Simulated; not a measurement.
**Sensitivity of the G0W0 gap of AlN (P6_3mc)**

A base run on AlN (P6_3mc), then changed inputs.

Calculated with an electronic-structure code; G0W0 on PBE, plane waves, PAW; PAW set soft_1.

This is a report of a sequence of runs, with most program output left out.

The database entry behind the starting cell differs from later determinations by our own check (inner coordinate u about 0.002 short), so it need not match the best structure at ambient conditions.

### Step 1. Starting point

Symmetry: P6_3mc, No. 186, hexagonal system. Conventional cell: a = 3.113 Å, b = 3.113 Å, c = 4.981 Å, α = 90.00°, β = 90.00°, γ = 120.00°. Al has 4 N at 1.89 Å nearest. Nearest to N lie 4 Al at 1.89 Å. Farther neighbours and most contacts between anions are not listed.

The cell and positions come from the Crystallography Open Database and are kept as given unless a step says otherwise.

### Step 2. The base run: 6×6×4 mesh, 94 empty bands, screening to 100 eV, PAW set soft_1 files

Now the one-shot GW correction: screening in the RPA, then the self-energy of the levels asked for. This step takes PAW set soft_1 files.

input.yaml reads:

```yaml
crystal:
  lattice:
    - [3.113, 0.0, 0.0]
    - [-1.5565, 2.695937082, 0.0]
    - [0.0, 0.0, 4.981]
  atoms:
    - { symbol: Al, position: [0.3333333333, 0.6666666667, 0.0] }
    - { symbol: Al, position: [0.6666666667, 0.3333333333, 0.5] }
    - { symbol: "N", position: [0.3333333333, 0.6666666667, 0.38] }
    - { symbol: "N", position: [0.6666666667, 0.3333333333, 0.88] }
kpoints:
  mp_grid: { grid: [6, 6, 4] }
hamiltonian:
  xc: pbe
  pseudopotentials: { kind: paw, paw: { folder: soft_1 } }
scf:
  occupations: { method: fixed }
gw:
  n_empty_bands: 94
  ecut_chi: 100
  qp_bands: [v2, c2]
  qp_kpoints: band_edges
  screening: { model: contour_deformation }
```

On the command line:

```console
dft run input.yaml --threads 3 --pin off --max-ram 92160MiB --backend cuda --events-out ev --progress --plain --runs-dir out --devices 1 --max-vram 13GiB
```

Run time: 14 s. Hardware: 1 × NVIDIA H100 80GB HBM3 (shared by 6 runs) with 3 threads of AMD EPYC 7R13 (Zen 3), shared host; peak memory 1 GiB; 9.8 s of CPU time.

Numbers from this step:

- bands summed: 102
- RPA ε∞ on this mesh (eigenvalues): 4.230, 4.230, 4.382
- plane waves in the screening matrix: 99
- q-points in the mesh: 144
- G0W0 gap on the mesh: 5.744 eV
- k of the valence top: 0, 0, 0
- k of the conduction bottom: 0, 0, 0
- starting gap on the mesh: 4.213 eV
- Z at the valence top: 0.7846
- Z at the conduction bottom: 0.8187
- least direct G0W0 gap on the computed points: 5.744 eV

The gap on the mesh goes from 4.21 eV to 5.74 eV, a correction of +1.53 eV. Between the two edge states, bare exchange in place of the xc potential would open the gap by 8.62 eV, and correlation takes back 7.09 eV.

### Step 3. Variant: potentials

Other atomic data (norm-conserving) test the pseudisation: the cutoff goes from 420 to 1240 eV, with the same valence electrons.

This step: G0W0 on PBE, plane waves, norm-conserving pseudopotentials.

Changes to input.yaml since step 2:

```diff
@@ -14,3 +14,3 @@
   xc: pbe
-  pseudopotentials: { kind: paw, paw: { folder: soft_1 } }
+  pseudopotentials: { kind: nc }
 scf:
```

It took 23 s on 1 × NVIDIA H100 80GB HBM3 (shared by 6 runs) with 3 threads; peak memory 1.2 GiB; 29 s of CPU time.

The G0W0 gap on the mesh is 5.734 eV.

Against the base:

```tsv
setting	base	variant
files	PAW set soft_1	norm-conserving
```

```tsv
quantity	variant	base
starting gap on the mesh	4.214	4.213
G0W0 gap on the mesh	5.734	5.744
least direct G0W0 gap on the computed points	5.734	5.744
Z at the valence top	0.785	0.785
Z at the conduction bottom	0.819	0.819
```

### Step 4. Variant: potentials

This step: G0W0 on PBE, plane waves, PAW.

Changes to input.yaml since step 3:

```diff
@@ -14,3 +14,3 @@
   xc: pbe
-  pseudopotentials: { kind: nc }
+  pseudopotentials: { kind: paw, source: dft }
 scf:
```

Elapsed: 22 s, on 1 × NVIDIA H100 80GB HBM3 (shared by 6 runs) with 3 threads; peak memory 1.2 GiB.

The G0W0 gap on the mesh is 5.699 eV.

Against the base:

```tsv
setting	base	variant
files	PAW set soft_1	hard PAW
```

```tsv
quantity	variant	base
starting gap on the mesh	4.221	4.213
G0W0 gap on the mesh	5.699	5.744
least direct G0W0 gap on the computed points	5.699	5.744
Z at the valence top	0.786	0.785
Z at the conduction bottom	0.820	0.819
```

### Step 5. Variant: frequency model

A plasmon pole stands in for the full frequency dependence of the screening; this run shows what that costs in accuracy.

This step: G0W0 on PBE, plane waves, PAW; PAW set soft_1.

Changes to input.yaml since step 4:

```diff
@@ -14,3 +14,3 @@
   xc: pbe
-  pseudopotentials: { kind: paw, source: dft }
+  pseudopotentials: { kind: paw, paw: { folder: soft_1 } }
 scf:
@@ -22,2 +22,2 @@
   qp_kpoints: band_edges
-  screening: { model: contour_deformation }
+  screening: { model: godby_needs }
```

The job ended after 16 s (1 × NVIDIA H100 80GB HBM3 (shared by 6 runs) with 3 threads; peak memory 1.1 GiB).

The G0W0 gap on the mesh is 5.706 eV.

Against the base:

```tsv
setting	base	variant
frequency model	contour deformation	plasmon pole
```

```tsv
quantity	variant	base
starting gap on the mesh	4.213	4.213
G0W0 gap on the mesh	5.706	5.744
least direct G0W0 gap on the computed points	5.706	5.744
Z at the valence top	0.792	0.785
Z at the conduction bottom	0.823	0.819
```

### Step 6. What came out

```yaml
base: 5.74 eV, 14 s
potentials: 5.73 eV, 23 s
potentials: 5.70 eV, 22 s
frequency_model: 5.71 eV, 16 s
```

Potentials: the gap moves by −0.01 eV (the plane-wave cutoff goes from 420 to 1240 eV). Potentials: the gap moves by −0.04 eV (the plane-wave cutoff goes from 420 to 900 eV). Frequency model: the gap moves by −0.04 eV. All runs here use a coarse mesh and modest cutoffs; they test settings and are not final values.

[Paths, hosts, dates, memory and timing lines, banners, echoed tables and standing remarks are left out of the program output.]

[Logs are printed without paths, hosts, clocks, repeated set-up lines and the standing remarks that a program may print on its own settings, such as how far it seeks lower states.]

[Runs of the session that timed out or met a known fault of the program may be left out.]

[Cells called generated may have been cut or substituted from an entry of the Crystallography Open Database or the Materials Project.]

[Hosts, paths, dates, database ids (printed as entryN), source tags and the programs' standing remarks are cut or masked in the printed files.]
